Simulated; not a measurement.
**Quasiparticle gap of RbBrF4 (layers cut from the bulk crystal)**

How far does one-shot GW move the PBE gap of RbBrF4 (layers cut from the bulk crystal)?

Calculated with an electronic-structure code; PBE, then G0W0 on it, plane waves, PAW.

## (1) The structure

The cell holds 12 atoms: 8 F, 2 Rb and 2 Br. Its edges and angles: a = 6.351 Å, b = 6.351 Å, c = 32.500 Å, α = 90.0°, β = 90.0°, γ = 90.0°. It derives from RbBrF4. Vacuum lies along c.

The start is a generated structure, not a measured one. The default PAW set here is soft_2. Its files were made with PBE. The Coulomb interaction is cut off across the vacuum.

## (2) Relaxation

The structure is relaxed first.

This step: DFT, PBE-D3(BJ), plane waves, PAW.

File input.yaml:

```yaml
crystal:
  lattice:
    - [6.351, 0.0, 0.0]
    - [0.0, 6.351, 0.0]
    - [0.0, 0.0, 32.5]
  atoms:
    - { symbol: F, position: [0.9672005, 0.2347995, 0.4589224061] }
    - { symbol: F, position: [0.7652005, 0.7347995, 0.4589224061] }
    - { symbol: F, position: [0.2652005, 0.5327995, 0.4589224061] }
    - { symbol: F, position: [0.4672005, 0.0327995, 0.4589224061] }
    - { symbol: Rb, position: [0.1162005, 0.8837995, 0.5] }
    - { symbol: Rb, position: [0.6162005, 0.3837995, 0.5] }
    - { symbol: Br, position: [0.1162005, 0.3837995, 0.5] }
    - { symbol: Br, position: [0.6162005, 0.8837995, 0.5] }
    - { symbol: F, position: [0.2652005, 0.5327995, 0.5410775939] }
    - { symbol: F, position: [0.4672005, 0.0327995, 0.5410775939] }
    - { symbol: F, position: [0.7652005, 0.7347995, 0.5410775939] }
    - { symbol: F, position: [0.9672005, 0.2347995, 0.5410775939] }
  periodic: [true, true, false]
kpoints:
  mp_grid: { grid: [4, 4, 1] }
hamiltonian:
  xc: pbe
  dispersion: d3bj
scf:
  occupations: { method: fermi_dirac, width: 0.02 }
relax:
  f_tol: 0.01
  max_steps: 100
  cell: {}
```

Started as:

```console
> dft run input.yaml --threads 4 --pin off --max-ram 17510MiB --backend cpu --events-out ev --progress --plain --runs-dir out
```

Numbers of over 12 decimals in the logs are rounded to 6 here.

The program printed:

```text
Engine: dft, aarch64-unknown-linux-gnu
Pseudopotentials: kind: paw
Pseudopotential: F, paw, valence charge 7, recommended cutoff 420 eV (normal), F.paw
Pseudopotential: Rb, paw, valence charge 9, recommended cutoff 420 eV (normal), Rb.paw
Pseudopotential: Br, paw, valence charge 7, recommended cutoff 420 eV (normal), Br.paw
Functional definition: PBE
  parameter kappa = 0.804
  parameter beta = 0.066725
  exchange = pbe_x(kappa = kappa, mu = beta*pi^2/3)
  correlation = pbe_c(beta = beta)
Crystal: 12 atoms, lattice volume = 1310.894 Å³
Basis set: ecut = 420 eV, 25633 PW (Γ), exchange–correlation on 90×90×450 points (8 copies of the dense FFT grid, shifted against one another)
Bands: 56, of which v1, the nominal top of the filled ones, is band 44 counted from 1 (43 counted from 0)
Symmetry: 16 space group operations
Space group: P4/mbm (ITA 127), of the structure as read, at distance tolerance 1.1e-4 Å
k-points: 6 of 16
Non-local potential: F, projectors of the file, l = 0: 2, l = 1: 2, l = 2: 1
Non-local potential: Rb, projectors of the file, l = 0: 3, l = 1: 2, l = 2: 2
Non-local potential: Br, projectors of the file, l = 0: 2, l = 1: 2, l = 2: 2
PAW form: soft (Blöchl's): semilocal exchange-correlation on the pseudo side does not see the compensation charge
PAW one-centre angular grid: F, 110 points (default); XC on 64 Gauss nodes
PAW one-centre angular grid: Rb, 110 points (default); XC on 64 Gauss nodes
PAW one-centre angular grid: Br, 110 points (default); XC on 64 Gauss nodes
Initial density: superposition of atomic densities (neutral atoms: chi_scale 0, normalization atom), corrected by the library's trained network
Initial wavefunctions: pseudopotential atomic-orbital guess
Functional: x = pbe(κ = 0.804, μ = 0.219515), c = pbe(β = 0.066725)
SCF iter   1: F=—  HF=-18564.361625 eV  |F-HF|=—  |Δ(HF+E_count)|=         —  Δρ=7.10e-4  dr2=8.59e-3  ethr=1.77e-3  ⟨swp⟩=13.7  Hψ=2302  notcnv=0  defer=1
preconditioner: auto → Resta (q_TF=auto, 1.739 Å⁻¹)  ε∞=1.4  [insulator: Δε(μ)=4.074 eV  Ē_g=15.730 eV  σ=0.020 eV  W_gap=1.00  n_scr=120 (ndim 8)  ℏωp=9.6 eV  f_vac=0.834  D(μ)=0.00/eV (n_scr^D=0)  ε∞_Penn≈1.4  vacuum switching on, ρ_ref=1.8e-2 e/Å³]
SCF iter   2: F=—  HF=-18564.360057 eV  |F-HF|=—  |Δ(HF+E_count)|=   1.57e-3  Δρ=3.91e-4  dr2=2.19e-3  ethr=9.76e-6  ⟨swp⟩=3.8  Hψ=914  notcnv=0  defer=47
SCF iter   3: F=—  HF=-18564.360065 eV  |F-HF|=—  |Δ(HF+E_count)|=   7.85e-6  Δρ=2.39e-4  dr2=7.58e-4  ethr=2.49e-6  ⟨swp⟩=3.3  Hψ=676  notcnv=0  defer=47
SCF iter   4: F=—  HF=-18564.360289 eV  |F-HF|=—  |Δ(HF+E_count)|=   2.24e-4  Δρ=2.31e-5  dr2=4.87e-6  ethr=8.62e-7  ⟨swp⟩=2.3  Hψ=512  notcnv=0  defer=47
SCF iter   5: F=—  HF=-18564.360081 eV  |F-HF|=—  |Δ(HF+E_count)|=   2.07e-4  Δρ=7.91e-6  dr2=3.40e-7  ethr=5.53e-9  ⟨swp⟩=3.2  Hψ=695  notcnv=0  defer=47
SCF iter   6: F=-18564.360083 eV  HF=-18564.360083 eV  |F-HF|=7.65e-8  |Δ(HF+E_count)|=   1.83e-6  Δρ=8.18e-7  dr2=6.66e-9  ethr=1.14e-10  ⟨swp⟩=6.5  Hψ=1631  notcnv=0
SCF 1 converged in 6 iterations: F = -18564.360083 eV  dr2 = 6.66e-9
  greatest PAW one-centre occupation: 0.973 electrons in one spin orbital (limit 2), on the Rb atom at site 5 (counted from 0), in its partial waves of l = 0
relax step   1: F+E_penalty+E_count = -18564.36008325 eV  Δ(F+E_penalty+E_count) = +0.000e0 eV  max|allowed force component| = 4.465e-1 eV/Å  Δτ_max = 0.0000 Å  P = +4.991 N/m  Ω = 1310.894 Å³  fix = [c, alpha, beta]  reactions: c +0.000 N/m  (6 SCF iters, dr2 threshold 1.00e-7 eV, accepted)
[... from here on, the SCF cycles and remarks between the steps are left out ...]
relax step   2: F+E_penalty+E_count = -18565.01689731 eV  Δ(F+E_penalty+E_count) = -6.568e-1 eV  max|allowed force component| = 1.837e-1 eV/Å  Δτ_max = 0.0412 Å  P = +1.711 N/m  Ω = 1441.358 Å³  energy of the carried Pulay correction = -5.938e-2 eV  fix = [c, alpha, beta]  reactions: c +0.000 N/m  (7 SCF iters, dr2 threshold 1.20e-6 eV, accepted)
relax step   3: F+E_penalty+E_count = -18565.09606622 eV  Δ(F+E_penalty+E_count) = -7.917e-2 eV  max|allowed force component| = 5.514e-2 eV/Å  Δτ_max = 0.0217 Å  P = +0.039 N/m  Ω = 1509.180 Å³  energy of the carried Pulay correction = -8.810e-2 eV  fix = [c, alpha, beta]  reactions: c +0.000 N/m  (6 SCF iters, dr2 threshold 1.20e-6 eV, accepted)
relax step   4: F+E_penalty+E_count = -18565.09760894 eV  Δ(F+E_penalty+E_count) = -1.543e-3 eV  max|allowed force component| = 3.865e-3 eV/Å  Δτ_max = 0.0082 Å  P = +0.001 N/m  Ω = 1508.769 Å³  energy of the carried Pulay correction = -8.793e-2 eV  fix = [c, alpha, beta]  reactions: c +0.000 N/m  (5 SCF iters, dr2 threshold 1.90e-7 eV, accepted)
relax step   5: F+E_penalty+E_count = -18565.36492964 eV  Δ(F+E_penalty+E_count) = -2.673e-1 eV  max|allowed force component| = 5.441e-3 eV/Å  Δτ_max = 0.0000 Å  P = +1.145 N/m  Ω = 1508.769 Å³  fix = [c, alpha, beta]  reactions: c +0.000 N/m  stress off target by 1.15e0 N/m on what of the cell is left free  SCF on the basis re-selected at this cell (its energy is not comparable with the rows above)  (8 SCF iters)
relax step   6: F+E_penalty+E_count = -18565.43182475 eV  Δ(F+E_penalty+E_count) = -6.690e-2 eV  max|allowed force component| = 1.939e-2 eV/Å  Δτ_max = 0.0174 Å  P = +0.512 N/m  Ω = 1568.963 Å³  energy of the carried Pulay correction = -2.998e-2 eV  fix = [c, alpha, beta]  reactions: c +0.000 N/m  (6 SCF iters, dr2 threshold 1.20e-6 eV, accepted)
relax step   7: F+E_penalty+E_count = -18565.41362360 eV  Δ(F+E_penalty+E_count) = +1.820e-2 eV  max|allowed force component| = 2.813e-2 eV/Å  Δτ_max = 0.0311 Å  P = +0.011 N/m  Ω = 1640.455 Å³  energy of the carried Pulay correction = -8.136e-2 eV  fix = [c, alpha, beta]  reactions: c +0.000 N/m  (6 SCF iters, dr2 threshold 4.09e-7 eV, accepted)
relax step   8: F+E_penalty+E_count = -18565.42014828 eV  Δ(F+E_penalty+E_count) = -6.525e-3 eV  max|allowed force component| = 2.743e-3 eV/Å  Δτ_max = 0.0066 Å  P = +0.007 N/m  Ω = 1634.013 Å³  energy of the carried Pulay correction = -7.590e-2 eV  fix = [c, alpha, beta]  reactions: c +0.000 N/m  (6 SCF iters, dr2 threshold 4.94e-8 eV, accepted)
relax step   9: F+E_penalty+E_count = -18565.51458374 eV  Δ(F+E_penalty+E_count) = -9.444e-2 eV  max|allowed force component| = 5.285e-3 eV/Å  Δτ_max = 0.0000 Å  P = +0.188 N/m  Ω = 1634.013 Å³  fix = [c, alpha, beta]  reactions: c +0.000 N/m  stress off target by 1.88e-1 N/m on what of the cell is left free  SCF on the basis re-selected at this cell (its energy is not comparable with the rows above)  (7 SCF iters)
relax step  10: F+E_penalty+E_count = -18565.51024080 eV  Δ(F+E_penalty+E_count) = +4.343e-3 eV  max|allowed force component| = 3.095e-3 eV/Å  Δτ_max = 0.0070 Å  P = +0.045 N/m  Ω = 1655.971 Å³  energy of the carried Pulay correction = -8.982e-3 eV  fix = [c, alpha, beta]  reactions: c +0.000 N/m  (6 SCF iters, dr2 threshold 5.49e-8 eV, accepted)
relax step  11: F+E_penalty+E_count = -18565.51970708 eV  Δ(F+E_penalty+E_count) = -9.466e-3 eV  max|allowed force component| = 3.570e-3 eV/Å  Δτ_max = 0.0000 Å  P = +0.063 N/m  Ω = 1655.971 Å³  fix = [c, alpha, beta]  reactions: c +0.000 N/m  stress off target by 6.28e-2 N/m on what of the cell is left free  SCF on the basis re-selected at this cell (its energy is not comparable with the rows above)  (6 SCF iters)
relax step  12: F+E_penalty+E_count = -18565.51679404 eV  Δ(F+E_penalty+E_count) = +2.913e-3 eV  max|allowed force component| = 6.465e-3 eV/Å  Δτ_max = 0.0022 Å  P = -0.007 N/m  Ω = 1664.820 Å³  energy of the carried Pulay correction = -3.433e-3 eV  fix = [c, alpha, beta]  reactions: c +0.000 N/m  (6 SCF iters, dr2 threshold 6.14e-9 eV, accepted)
relax step  13: F+E_penalty+E_count = -18565.52019266 eV  Δ(F+E_penalty+E_count) = -3.399e-3 eV  max|allowed force component| = 6.309e-3 eV/Å  Δτ_max = 0.0000 Å  P = -0.001 N/m  Ω = 1664.820 Å³  fix = [c, alpha, beta]  reactions: c +0.000 N/m  stress off target by 7.70e-4 N/m on what of the cell is left free  SCF on the basis re-selected at this cell (its energy is not comparable with the rows above)  (7 SCF iters)
basis re-selected at this cell: Δ(F+E_penalty+E_count) = -3.399e-3 eV, ΔP = +0.006 N/m vs the last step (what re-selecting the basis moved, of the pressure what is left beyond the Pulay correction that the steps carried, after the strain that the cell walked since its last selection, with what the two solves' SCF thresholds leave and, on support functions, any second-order correction that the steps lacked; it is no m [...]
SCF converged after 7 iterations
Free energy (F): -18565.520193 eV
Harris-Foulkes:  -18565.520193 eV  (|F-HF|=1.31e-10)
Internal energy: -18565.520193 eV  (E = F + TS)
E sigma→0 (E₀):  -18565.520193 eV
Fermi energy:    -6.279826 eV
--- Per-component energies (eV) ---
  E_band       = -1439.543046
  E_kinetic    = 2283.861529
  E_local      = -100535.289327  (includes V_loc(G=0)·N_el)
  E_nonlocal   = 1073.667450
  E_hartree    = 48824.641619
  E_xc         = -1419.037030
  E_vxc        = -1288.070859  (∫ρ·V_xc dr)
  E_paw        = -11332.238389  (= ΣΔE_a)
  E_vpaw       = -623.011344  (= ΣTr[D̂ρ^β])
  E_aug_tail   = 0.016290  (compensation charges beyond the density's cutoff)
  E_ewald      = 42539.539435
  E_disp       = -0.681770  (pairwise vdW)
  E_smearing   = -0.000000  (= −TS)
  E_closure    = 0.000000  (closes the sum)
  Σ components = -18565.520193   (vs F -18565.520193, Δ=0.00e0)
--- Forces (eV/Å), atoms counted from 1 ---
  atom   1  F      0.00529936     0.00529936     0.00630873
  atom   2  F     -0.00529936     0.00529936     0.00630873
  atom   3  F     -0.00529936    -0.00529936     0.00630873
  atom   4  F      0.00529936    -0.00529936     0.00630873
  atom   5  Rb     0.00000000    -0.00000000     0.00000000
  atom   6  Rb     0.00000000    -0.00000000     0.00000000
  atom   7  Br    -0.00000000     0.00000000     0.00000000
  atom   8  Br     0.00000000     0.00000000     0.00000000
  atom   9  F     -0.00529936    -0.00529936    -0.00630873
  atom  10  F      0.00529936    -0.00529936    -0.00630873
  atom  11  F     -0.00529936     0.00529936    -0.00630873
  atom  12  F      0.00529936     0.00529936    -0.00630873
  max |Σ_I F_I| component: 6.07e-18 eV/Å
--- 2D stress c σ (N/m, compression-positive) ---
       -0.000770       0.000000       0.000000
        0.000000      -0.000770       0.000000
        0.000000       0.000000       0.000000
  P = ½ c Tr σ = -0.0008 N/m
--- Relaxed structure (9 steps of the walk, 9 accepted, 4 SCFs on fresh bases) ---
  F+E_penalty+E_count = -18565.52019266 eV   max|allowed force component| = 6.309e-3 eV/Å   (the final SCF, on the basis selected at the relaxed cell)
  cell:  # Å, volume = 1664.8199 Å³
    - [7.157180, 0, 0.0]
    - [0, 7.157180, 0.0]
    - [0.0, 0.0, 32.5]
  atoms:
    - { symbol: F, position: [0.976713, 0.244312, 0.459532] }
    - { symbol: F, position: [0.755688, 0.744312, 0.459532] }
    - { symbol: F, position: [0.255688, 0.523287, 0.459532] }
    - { symbol: F, position: [0.476713, 0.023287, 0.459532] }
    - { symbol: Rb, position: [0.1162005, 0.883799, 0.500000] }
    - { symbol: Rb, position: [0.6162005, 0.383800, 0.500000] }
    - { symbol: Br, position: [0.1162005, 0.383800, 0.500000] }
    - { symbol: Br, position: [0.6162005, 0.883799, 0.500000] }
    - { symbol: F, position: [0.255688, 0.523287, 0.540468] }
    - { symbol: F, position: [0.476713, 0.023287, 0.540468] }
    - { symbol: F, position: [0.755688, 0.744312, 0.540468] }
    - { symbol: F, position: [0.976713, 0.244312, 0.540468] }
```

Wall time 1.8 min (4 threads of Arm Neoverse V1, shared host); peak memory 2.4 GiB.

The steps of the relaxation:

| step | energy less that of the first step (eV) | largest force component (eV/Å) | volume (Å³) |
| --- | --- | --- | --- |
| 1 | 0.0000 | 0.4465 | 1310.89 |
| 2 | -0.6568 | 0.1837 | 1441.36 |
| 3 | -0.7360 | 0.0551 | 1509.18 |
| 4 | -0.7375 | 0.0039 | 1508.77 |
| 5* | -1.0048 | 0.0054 | 1508.77 |
| 6 | -1.0717 | 0.0194 | 1568.96 |
| 7 | -1.0535 | 0.0281 | 1640.46 |
| 8 | -1.0601 | 0.0027 | 1634.01 |
| 9* | -1.1545 | 0.0053 | 1634.01 |
| 10 | -1.1502 | 0.0031 | 1655.97 |
| 11* | -1.1596 | 0.0036 | 1655.97 |
| 12 | -1.1567 | 0.0065 | 1664.82 |
| 13* | -1.1601 | 0.0063 | 1664.82 |

Relaxation steps marked * repeat the geometry before them on a plane-wave basis chosen anew for their cell, so energy and pressure can jump there.

The run keeps the 16 symmetry operations that it works with, so distortions that break them were not tested.

| cell as run | before | after | change |
| --- | --- | --- | --- |
| a (Å) | 6.351 | 7.157 | +12.7 % |
| b (Å) | 6.351 | 7.157 | +12.7 % |

The atoms that moved most (Å, along periodic axes as changes of fractional coordinates times the final cell, across vacuum about the mean position):

| atom | dx | dy | dz | length |
| --- | --- | --- | --- | --- |
| F11 | -0.068 | 0.068 | -0.020 | 0.098 |
| F2 | -0.068 | 0.068 | 0.020 | 0.098 |
| F12 | 0.068 | 0.068 | -0.020 | 0.098 |
| F1 | 0.068 | 0.068 | 0.020 | 0.098 |
| F10 | 0.068 | -0.068 | -0.020 | 0.098 |
| F9 | -0.068 | -0.068 | -0.020 | 0.098 |
| F4 | 0.068 | -0.068 | 0.020 | 0.098 |
| F3 | -0.068 | -0.068 | 0.020 | 0.098 |

[end of part 1 of 3]

[Paths, hosts, dates, memory and timing lines, banners, echoed tables and standing remarks are left out of the program output.]

[Logs are printed without paths, hosts, clocks, repeated set-up lines and the standing remarks that a program may print on its own settings, such as how far it seeks lower states.]

[Runs of the session that timed out or met a known fault of the program may be left out.]

[Cells called generated may have been cut or substituted from an entry of the Crystallography Open Database or the Materials Project.]

[Hosts, paths, dates, database ids (printed as entryN), source tags and the programs' standing remarks are cut or masked in the printed files.]
